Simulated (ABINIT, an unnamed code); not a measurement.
# Mg3ZnO4 (Pm-3m): G0W0 with ABINIT, start to end, part 2 of 3

How does a plane-wave GW calculation on Mg3ZnO4 (Pm-3m) run from the first input to the gap?

ABINIT 10.8.3; PBEsol and many-body steps on it, plane waves. Known limits of the many-body steps: not at the basis limit; d shell near the gap, gap tends to lie low; coarse k mesh.

So far. Step 2 (Ground state): The gap is indirect, with the least direct gap 1.00 eV higher.

### 3. Bands along the symmetry lines

Level of this step: DFT, PBEsol, plane waves, norm-conserving pseudopotentials (ABINIT).

The cheap functional maps the bands first; the places of the edges decide which points the dearer methods must see.

File run.abi:

```
acell 3*1.0 Angstrom
rprim 
  4.280077750000 0.000000000000 0.000000000000
  0.000000000000 4.280077750000 0.000000000000
  0.000000000000 0.000000000000 4.280077750000
ntypat 3
znucl 12 30 8
natom 8
typat 1 1 1 2 3 3 3 3
xred 
  0.000000000000 0.500000000000 0.500000000000
  0.500000000000 0.000000000000 0.500000000000
  0.500000000000 0.500000000000 0.000000000000
  0.000000000000 0.000000000000 0.000000000000
  0.500000000000 0.000000000000 0.000000000000
  0.500000000000 0.500000000000 0.500000000000
  0.000000000000 0.000000000000 0.500000000000
  0.000000000000 0.500000000000 0.000000000000
pp_dirpath "pseudos"
pseudos "Mg.upf, Zn.upf, O.upf"
ecut 38
iscf -2
irdden 1
kptopt 0
nkpt 26
kpt 
  0.00000000 0.00000000 0.00000000
  0.00000000 0.12500000 0.00000000
  0.00000000 0.25000000 0.00000000
  0.00000000 0.37500000 0.00000000
  0.00000000 0.50000000 0.00000000
  0.12500000 0.50000000 0.00000000
  0.25000000 0.50000000 0.00000000
  0.37500000 0.50000000 0.00000000
  0.50000000 0.50000000 0.00000000
  0.37500000 0.37500000 0.00000000
  0.25000000 0.25000000 0.00000000
  0.12500000 0.12500000 0.00000000
  0.00000000 0.00000000 0.00000000
  0.12500000 0.12500000 0.12500000
  0.25000000 0.25000000 0.25000000
  0.37500000 0.37500000 0.37500000
  0.50000000 0.50000000 0.50000000
  0.37500000 0.50000000 0.37500000
  0.25000000 0.50000000 0.25000000
  0.12500000 0.50000000 0.12500000
  0.00000000 0.50000000 0.00000000
  0.50000000 0.50000000 0.50000000
  0.50000000 0.50000000 0.37500000
  0.50000000 0.50000000 0.25000000
  0.50000000 0.50000000 0.12500000
  0.50000000 0.50000000 0.00000000
istwfk *1
nband 44
nbdbuf 2
tolwfr 1e-08
nstep 40
prtwf 0
prtvol 0
indata_prefix "in"
outdata_prefix "out"
tmpdata_prefix "tmp"
```

Started as:

```sh
OMP_NUM_THREADS=1 mpirun -n 4 abinit run.abi > log
```

Numbers of over 12 decimals in the logs are rounded to 6 here.

Output:

```text
.Version 10.8.3 of ABINIT. v10.8.2 released Aug 2026.

 Symmetries : space group Pm -3 m (#221); Bravais cP (primitive cubic)
[... echo of the input left out ...]
== DATASET  1 ==================================================================
-   mpi_nproc: 4, omp_nthreads: 1 (-1 if OMP is not activated)

--- !DatasetInfo
iteration_state: {dtset: 1, }
dimensions: {natom: 8, nkpt: 26, mband: 44, nsppol: 1, nspinor: 1, nspden: 1, mpw: 5948, }
cutoff_energies: {ecut:  38.0, pawecutdg:  -1.0, }
electrons: {nelect:   7.40000000E+01, charge:   0.00000000E+00, occopt:   1.00000000E+00, tsmear:   1.00000000E-02, }

 Real(R)+Recip(G) space primitive vectors, cartesian coordinates (Bohr,Bohr^-1):
 R(1)=  8.0881747  0.0000000  0.0000000  G(1)=  0.1236373  0.0000000  0.0000000
 R(2)=  0.0000000  8.0881747  0.0000000  G(2)=  0.0000000  0.1236373  0.0000000
 R(3)=  0.0000000  0.0000000  8.0881747  G(3)=  0.0000000  0.0000000  0.1236373
 Unit cell volume ucvol=  5.2911683E+02 bohr^3
 Angles (23,13,12)=  9.00000000E+01  9.00000000E+01  9.00000000E+01 degrees

 getcut: wavevector=  0.0000  0.0000  0.0000  ngfft=  48  48  48
         ecut(hartree)=     38.000   => boxcut(ratio)=   2.13862

--- Pseudopotential description ------------------------------------------------
- Mg Generated using ONCVPSP code by D. R. Hamann
- 12.00000  10.00000  180301                  znucl, zion, pspdat
12 -116133 1 -1 1510                          pspcod,pspxc,lmax,lloc,mmax
     nproj     2     2     0
  pspatm : epsatm=    9.18226799
         --- l  ekb(1:nproj) -->
             0    2.230603   -0.826587
             1   -6.503151   -2.501445
 pspatm: atomic psp has been read  and splines computed

- Zn Generated using ONCVPSP code by D. R. Hamann
- 30.00000  20.00000  180301                  znucl, zion, pspdat
12 -116133 2 -1 1312                          pspcod,pspxc,lmax,lloc,mmax
     nproj     2     2     2
  pspatm : epsatm=   26.57343564
         --- l  ekb(1:nproj) -->
             0    2.830835   -1.519107
[...]
pspatm: atomic psp has been read  and splines computed

- O Generated using ONCVPSP code by D. R. Hamann
-  8.00000   6.00000  180301                  znucl, zion, pspdat
12 -116133 2 -1 936                           pspcod,pspxc,lmax,lloc,mmax
     nproj     2     2     1
  pspatm : epsatm=    6.22910120
         --- l  ekb(1:nproj) -->
[...]
2   -1.335834
 pspatm: atomic psp has been read  and splines computed

--------------------------------------------------------------------------------

================================================================================
 prteigrs : about to open file out_EIG
 Non-SCF case, kpt    1 (  0.00000  0.00000  0.00000), residuals and eigenvalues=
  8.55E-09  7.94E-10  2.15E-09  7.21E-09  9.82E-09  3.38E-09  6.49E-09  6.64E-10
[...]
5.8859E-01  5.9884E-01
 Non-SCF case, kpt   26 (  0.50000  0.50000  0.00000), residuals and eigenvalues=
[...]
9.4613E-02  1.0888E-01  1.0888E-01  1.3922E-01  1.4029E-01  1.4029E-01
  1.9684E-01  4.5771E-01  4.7524E-01  4.7524E-01  4.9434E-01  5.6078E-01
  5.7896E-01  5.8253E-01

--- !ResultsGS
iteration_state: {dtset: 1, }
comment   : Summary of ground state results
lattice_vectors:
- [  8.0881747,   0.0000000,   0.0000000, ]
- [  0.0000000,   8.0881747,   0.0000000, ]
- [  0.0000000,   0.0000000,   8.0881747, ]
lattice_lengths: [   8.08817,    8.08817,    8.08817, ]
lattice_angles: [ 90.000,  90.000,  90.000, ] # degrees, (23, 13, 12)
lattice_volume:   5.2911683E+02
convergence: {deltae:  0.000E+00, res2:  0.000E+00, residm:  9.886E-09, diffor:  0.000E+00, }
etotal    :  -4.53155594E+02
entropy   :   0.00000000E+00
fermie    :   1.96868332E-01
cartesian_stress_tensor: null
pressure_GPa: null
xred      :
- [  0.0000E+00,   5.0000E-01,   5.0000E-01, Mg]
- [  5.0000E-01,   0.0000E+00,   5.0000E-01, Mg]
- [  5.0000E-01,   5.0000E-01,   0.0000E+00, Mg]
- [  0.0000E+00,   0.0000E+00,   0.0000E+00, Zn]
- [  5.0000E-01,   0.0000E+00,   0.0000E+00,  O]
- [  5.0000E-01,   5.0000E-01,   5.0000E-01,  O]
- [  0.0000E+00,   0.0000E+00,   5.0000E-01,  O]
- [  0.0000E+00,   5.0000E-01,   0.0000E+00,  O]
cartesian_forces: null
force_length_stats: {min: null, max: null, mean: null, }

 Integrated electronic density in atomic spheres:
 ------------------------------------------------
 Atom  Sphere_radius  Integrated_density
[...]
================================================================================

 ----iterations are completed or convergence reached----

 Mean square residual over all n,k,spin=   46.571E-10; max=  98.864E-10
 reduced coordinates (array xred) for    8 atoms
[...]
0.000000000000      0.000000000000      0.500000000000
       0.000000000000      0.500000000000      0.000000000000

 cartesian coordinates (angstrom) at end:
[...]
length scales=  1.889726125908  1.889726125908  1.889726125908 bohr
              =  1.000000000000  1.000000000000  1.000000000000 angstroms
 prteigrs : about to open file out_EIG
 Eigenvalues (hartree) for nkpt=  26  k points:
 kpt#   1, nband= 44, wtk=  1.00000, kpt=  0.0000  0.0000  0.0000 (reduced coord)
[...]
kpt#   2, nband= 44, wtk=  1.00000, kpt=  0.0000  0.1250  0.0000 (reduced coord)
[...]
kpt#   3, nband= 44, wtk=  1.00000, kpt=  0.0000  0.2500  0.0000 (reduced coord)
[...]
kpt#  25, nband= 44, wtk=  1.00000, kpt=  0.5000  0.5000  0.1250 (reduced coord)
[...]
0.48385    0.54346    0.58859    0.59884
 kpt#  26, nband= 44, wtk=  1.00000, kpt=  0.5000  0.5000  0.0000 (reduced coord)
[...]
0.00734    0.03876    0.03876    0.06170    0.07527    0.07764    0.09461    0.10888
   0.10888    0.13922    0.14029    0.14029    0.19684    0.45771    0.47524    0.47524
   0.49434    0.56078    0.57896    0.58253

== END DATASET(S) ==============================================================
================================================================================

 -outvars: echo values of variables after computation  --------
            nband          44
             nkpt          26
          spgroup         221
 [... the other variables as echoed above ...]

 Calculation completed.
```

This step gave:

* gap: 2.095 eV
* k of the valence top: 0.5, 0.5, 0.5
* k of the conduction bottom: 0, 0, 0
* least direct gap: 3.092 eV

The gap is 2.095 eV, as in the run before at this level.

The electronic bands at the labelled points (eV, zero at the top of the highest filled band):

```csv
point,band 34,band 35,band 36,band 37,band 38,band 39,band 40,band 41
Γ,-2.25,-1.00,-1.00,-1.00,2.10,5.81,8.54,8.54
halfway,-2.12,-1.97,-1.18,-1.18,3.53,6.56,8.60,9.18
X,-1.81,-1.81,-1.50,-1.50,5.36,6.54,9.02,9.99
halfway,-1.86,-1.85,-1.48,-0.72,5.88,6.91,8.93,9.28
M,-1.57,-1.54,-1.54,0.00,7.10,7.57,7.57,8.09
halfway,-2.09,-1.72,-1.42,-0.82,4.36,7.16,8.67,8.91
Γ,-2.25,-1.00,-1.00,-1.00,2.10,5.81,8.54,8.54
halfway,-1.62,-1.62,-0.94,-0.94,4.83,7.43,8.25,8.25
R,-1.35,-1.35,0.00,0.00,6.08,6.08,6.08,6.61
halfway,-1.67,-1.44,-1.15,-0.64,6.00,6.73,8.03,8.19
X,-1.81,-1.81,-1.50,-1.50,5.36,6.54,9.02,9.99
jump to R,-1.35,-1.35,0.00,0.00,6.08,6.08,6.08,6.61
halfway,-1.45,-1.45,-1.19,0.00,6.65,6.77,6.77,7.25
M,-1.57,-1.54,-1.54,0.00,7.10,7.57,7.57,8.09
```

### 4. Empty states on the mesh, 2×2×2 mesh, 81 bands

The sums over transitions need many empty states on a uniform mesh; this step solves for them.

File run.abi:

```
acell 3*1.0 Angstrom
rprim 
  4.280077750000 0.000000000000 0.000000000000
  0.000000000000 4.280077750000 0.000000000000
  0.000000000000 0.000000000000 4.280077750000
ntypat 3
znucl 12 30 8
natom 8
typat 1 1 1 2 3 3 3 3
xred 
  0.000000000000 0.500000000000 0.500000000000
  0.500000000000 0.000000000000 0.500000000000
  0.500000000000 0.500000000000 0.000000000000
  0.000000000000 0.000000000000 0.000000000000
  0.500000000000 0.000000000000 0.000000000000
  0.500000000000 0.500000000000 0.500000000000
  0.000000000000 0.000000000000 0.500000000000
  0.000000000000 0.500000000000 0.000000000000
pp_dirpath "pseudos"
pseudos "Mg.upf, Zn.upf, O.upf"
ecut 38
ngkpt 2 2 2
nshiftk 1
shiftk 0 0 0
kptopt 1
chksymbreak 0
iscf -2
irdden 1
istwfk *1
nband 81
nbdbuf 6
tolwfr 1e-09
nstep 60
prtvol 0
indata_prefix "in"
outdata_prefix "out"
tmpdata_prefix "tmp"
```

Output:

```text
.Version 10.8.3 of ABINIT. v10.8.2 released Aug 2026.

 Symmetries : space group Pm -3 m (#221); Bravais cP (primitive cubic)
[... echo of the input left out ...]
== DATASET  1 ==================================================================
-   mpi_nproc: 4, omp_nthreads: 1 (-1 if OMP is not activated)

--- !DatasetInfo
iteration_state: {dtset: 1, }
dimensions: {natom: 8, nkpt: 4, mband: 81, nsppol: 1, nspinor: 1, nspden: 1, mpw: 5912, }
cutoff_energies: {ecut:  38.0, pawecutdg:  -1.0, }
electrons: {nelect:   7.40000000E+01, charge:   0.00000000E+00, occopt:   1.00000000E+00, tsmear:   1.00000000E-02, }

 Real(R)+Recip(G) space primitive vectors, cartesian coordinates (Bohr,Bohr^-1):
 R(1)=  8.0881747  0.0000000  0.0000000  G(1)=  0.1236373  0.0000000  0.0000000
 R(2)=  0.0000000  8.0881747  0.0000000  G(2)=  0.0000000  0.1236373  0.0000000
 R(3)=  0.0000000  0.0000000  8.0881747  G(3)=  0.0000000  0.0000000  0.1236373
 Unit cell volume ucvol=  5.2911683E+02 bohr^3
 Angles (23,13,12)=  9.00000000E+01  9.00000000E+01  9.00000000E+01 degrees

 getcut: wavevector=  0.0000  0.0000  0.0000  ngfft=  48  48  48
         ecut(hartree)=     38.000   => boxcut(ratio)=   2.13862

--- Pseudopotential description ------------------------------------------------
- Mg Generated using ONCVPSP code by D. R. Hamann
- 12.00000  10.00000  180301                  znucl, zion, pspdat
12 -116133 1 -1 1510                          pspcod,pspxc,lmax,lloc,mmax
     nproj     2     2     0
  pspatm : epsatm=    9.18226799
         --- l  ekb(1:nproj) -->
             0    2.230603   -0.826587
             1   -6.503151   -2.501445
 pspatm: atomic psp has been read  and splines computed

- Zn Generated using ONCVPSP code by D. R. Hamann
- 30.00000  20.00000  180301                  znucl, zion, pspdat
12 -116133 2 -1 1312                          pspcod,pspxc,lmax,lloc,mmax
     nproj     2     2     2
  pspatm : epsatm=   26.57343564
         --- l  ekb(1:nproj) -->
             0    2.830835   -1.519107
[...]
pspatm: atomic psp has been read  and splines computed

- O Generated using ONCVPSP code by D. R. Hamann
-  8.00000   6.00000  180301                  znucl, zion, pspdat
12 -116133 2 -1 936                           pspcod,pspxc,lmax,lloc,mmax
     nproj     2     2     1
  pspatm : epsatm=    6.22910120
         --- l  ekb(1:nproj) -->
[...]
2   -1.335834
 pspatm: atomic psp has been read  and splines computed

--------------------------------------------------------------------------------

================================================================================
 prteigrs : about to open file out_EIG
 Non-SCF case, kpt    1 (  0.00000  0.00000  0.00000), residuals and eigenvalues=
  5.07E-10  1.25E-10  8.02E-11  8.27E-10  4.01E-10  3.45E-10  4.32E-10  1.12E-10
  1.42E-10  7.09E-10  7.77E-11  1.05E-10  1.65E-10  7.81E-11  1.41E-10  9.47E-10
  2.37E-10  1.99E-10  9.30E-10  6.16E-10  1.44E-10  3.03E-10  9.80E-10  2.43E-10
[...]
5.03E-04
 -4.3390E+00 -2.6609E+00 -2.6609E+00 -2.6609E+00 -2.4862E+00 -2.4860E+00
 -2.4860E+00 -1.2730E+00 -1.2730E+00 -1.2730E+00 -1.2721E+00 -1.2721E+00
 -1.2721E+00 -1.2714E+00 -1.2714E+00 -1.2714E+00 -4.6369E-01 -4.1145E-01
[...]
1.2471E+00  1.2471E+00  1.2745E+00  1.2745E+00  1.2745E+00  1.3384E+00
  1.3384E+00  1.3384E+00  1.3760E+00  1.3760E+00  1.3760E+00  1.4919E+00
[...]
prteigrs : prtvol=0 or 1, do not print more k-points.

--- !ResultsGS
iteration_state: {dtset: 1, }
comment   : Summary of ground state results
lattice_vectors:
- [  8.0881747,   0.0000000,   0.0000000, ]
- [  0.0000000,   8.0881747,   0.0000000, ]
- [  0.0000000,   0.0000000,   8.0881747, ]
lattice_lengths: [   8.08817,    8.08817,    8.08817, ]
lattice_angles: [ 90.000,  90.000,  90.000, ] # degrees, (23, 13, 12)
lattice_volume:   5.2911683E+02
convergence: {deltae:  0.000E+00, res2:  0.000E+00, residm:  9.938E-10, diffor:  0.000E+00, }
etotal    :  -4.53155594E+02
entropy   :   0.00000000E+00
fermie    :   1.96868332E-01
cartesian_stress_tensor: null
pressure_GPa: null
xred      :
- [  0.0000E+00,   5.0000E-01,   5.0000E-01, Mg]
- [  5.0000E-01,   0.0000E+00,   5.0000E-01, Mg]
- [  5.0000E-01,   5.0000E-01,   0.0000E+00, Mg]
- [  0.0000E+00,   0.0000E+00,   0.0000E+00, Zn]
- [  5.0000E-01,   0.0000E+00,   0.0000E+00,  O]
- [  5.0000E-01,   5.0000E-01,   5.0000E-01,  O]
- [  0.0000E+00,   0.0000E+00,   5.0000E-01,  O]
- [  0.0000E+00,   5.0000E-01,   0.0000E+00,  O]
cartesian_forces: null
force_length_stats: {min: null, max: null, mean: null, }

 Integrated electronic density in atomic spheres:
 ------------------------------------------------
 Atom  Sphere_radius  Integrated_density
[...]
================================================================================

 ----iterations are completed or convergence reached----

 Mean square residual over all n,k,spin=   38.683E-11; max=  99.378E-11
 reduced coordinates (array xred) for    8 atoms
[...]
0.000000000000      0.000000000000      0.500000000000
       0.000000000000      0.500000000000      0.000000000000

 cartesian coordinates (angstrom) at end:
    1      0.000000     2.140039     2.140039
    2      2.140039     0.000000     2.140039
    3      2.140039     2.140039     0.000000
[...]
7      0.000000     0.000000     2.140039
    8      0.000000     2.140039     0.000000
 length scales=  1.889726125908  1.889726125908  1.889726125908 bohr
              =  1.000000000000  1.000000000000  1.000000000000 angstroms
 prteigrs : about to open file out_EIG
 Eigenvalues (hartree) for nkpt=   4  k points:
 kpt#   1, nband= 81, wtk=  0.12500, kpt=  0.0000  0.0000  0.0000 (reduced coord)
[...]
1.08824    1.13711    1.24706    1.24706    1.27449    1.27449    1.27449    1.33843
   1.33843    1.33843    1.37600    1.37600    1.37600    1.49190    1.49944    1.50062
   1.50520
 prteigrs : prtvol=0 or 1, do not print more k-points.

== END DATASET(S) ==============================================================
================================================================================

 -outvars: echo values of variables after computation  --------
            nband          81
             nkpt           4
          spgroup         221
 [... the other variables as echoed above ...]

 Calculation completed.
```

Numbers from this step:

```
gap                                                           : 2.095 eV
k of the valence top                                          : 0.5, 0.5, 0.5
k of the conduction bottom                                    : 0, 0, 0
least direct gap                                              : 3.092 eV
k points computed                                             : 4
lowest point of the top converged band, above the valence top : 28.87 eV
```

On this mesh the gap is 2.095 eV.

### 5. Screening, 2×2×2 mesh, 75 bands, screening to 98 eV

The RPA dielectric matrix is built and inverted for each q.

This step: RPA screening on PBEsol, plane waves, norm-conserving pseudopotentials.

run.abi: that of step 4 with these lines changed.

```diff
@@ -26,10 +26,11 @@
 chksymbreak 0
-iscf -2
-irdden 1
 istwfk *1
-nband 81
-nbdbuf 6
-tolwfr 1e-09
-nstep 60
-prtvol 0
+occopt 1
+irdwfk 1
+optdriver 3
+nband 75
+ecuteps 3.6
+inclvkb 2
+awtr 1
+symchi 1
 indata_prefix "in"
```

Output:

```text
.Version 10.8.3 of ABINIT. v10.8.2 released Aug 2026.

 Symmetries : space group Pm -3 m (#221); Bravais cP (primitive cubic)
[... echo of the input left out ...]
== DATASET  1 ==================================================================
-   mpi_nproc: 4, omp_nthreads: 1 (-1 if OMP is not activated)

--- !DatasetInfo
iteration_state: {dtset: 1, }
dimensions: {natom: 8, nkpt: 4, mband: 75, nsppol: 1, nspinor: 1, nspden: 1, mpw: 5912, }
cutoff_energies: {ecut:  38.0, pawecutdg:  -1.0, }
electrons: {nelect:   7.40000000E+01, charge:   0.00000000E+00, occopt:   1.00000000E+00, tsmear:   1.00000000E-02, }

 SCREENING: Calculation of the susceptibility and dielectric matrices

 Based on a program developped by R.W. Godby, V. Olevano, G. Onida, and L. Reining.
 Incorporated in ABINIT by V. Olevano, G.-M. Rignanese, and M. Torrent.
.Using double precision arithmetic ; gwpc =  8

[... cell and pseudopotentials left out ...]
--------------------------------------------------------------------------------

 ==== K-mesh for the wavefunctions ====
 Number of points in the irreducible wedge :     4
[... list of points left out ...]
 Together with 48 symmetry operations and time-reversal symmetry
 yields     8 points in the full Brillouin Zone.

 ==== Q-mesh for the screening function ====
 Number of points in the irreducible wedge :     4
[... list of points left out ...]
 Together with 48 symmetry operations and time-reversal symmetry
 yields     8 points in the full Brillouin Zone.

 setmesh: FFT mesh size selected  =    30x   30x   30
          total number of points  =        27000

 vcoul_init : cutoff-mode = AUXILIARY_FUNCTION
 q-points for optical limit:   1
     1)      0.000010    0.000020    0.000030

- screening: taking advantage of time-reversal symmetry
- Maximum band index for partially occupied states nbvw = 37
- Remaining bands to be divided among processors   nbcw = 38
- Number of bands treated by each node ~9

 Number of electrons calculated from density =   74.0000; Expected =   74.0000
 average of density, n =  0.139856
 r_s =    1.1951
 omega_plasma =   36.0741 [eV]

 calculating chi0 at frequencies [eV] :
  1    0.000000E+00    0.000000E+00
  2    0.000000E+00    3.607411E+01

--------------------------------------------------------------------------------
  q-point number  1        q = ( 0.000000, 0.000000, 0.000000) [r.l.u.]
--------------------------------------------------------------------------------
[... chi0 elements left out ...]
 For q-point:  0.000010 0.000020 0.000030
  dielectric constant =   4.4220
  dielectric constant without local fields =   4.6149

  Average fulfillment of the sum rule on Im[epsilon] for q-point    1 :     20.05  [%]
[... wings left out ...]
  q-point number  2        q = ( 0.500000, 0.000000, 0.000000) [r.l.u.]
--------------------------------------------------------------------------------
[... chi0 elements left out ...]
  Average fulfillment of the sum rule on Im[epsilon] for q-point    2 :     25.94  [%]

 [... 2 further q-points ...]
```

Numbers from this step:

| Property | Result |
| --- | --- |
| ε∞ with local fields, on this mesh, along the program's q direction | 4.422 |
| the same without local fields | 4.615 |
| plasma frequency | 36.07 eV |
| plane waves in the screening matrix | 171 |

Local fields lower ε∞ by 4 %. On a Γ-centred mesh this coarse the value itself is usually too large, while a short band sum pulls it down.

(Part 2 of 3 ends here.)

[Paths, hosts, dates, memory and timing lines, banners, echoed tables and standing remarks are left out of the program output.]

[Logs are printed without paths, hosts, clocks, repeated set-up lines and the standing remarks that a program may print on its own settings, such as how far it seeks lower states.]

[Runs of the session that timed out or met a known fault of the program may be left out.]

[Hosts, paths, dates, database ids (printed as entryN), source tags and the programs' standing remarks are cut or masked in the printed files.]

[G0W0 gaps are taken among the corrected bands and points alone; a level outside them can change the order at an edge.]

[Where the unnamed code stands beside ABINIT at settings called matched, ABINIT's density can come from a denser mesh and the files from another edition; pairs whose starting gaps differed by over 0.03 eV were left out, so agreement reads better than it is.]
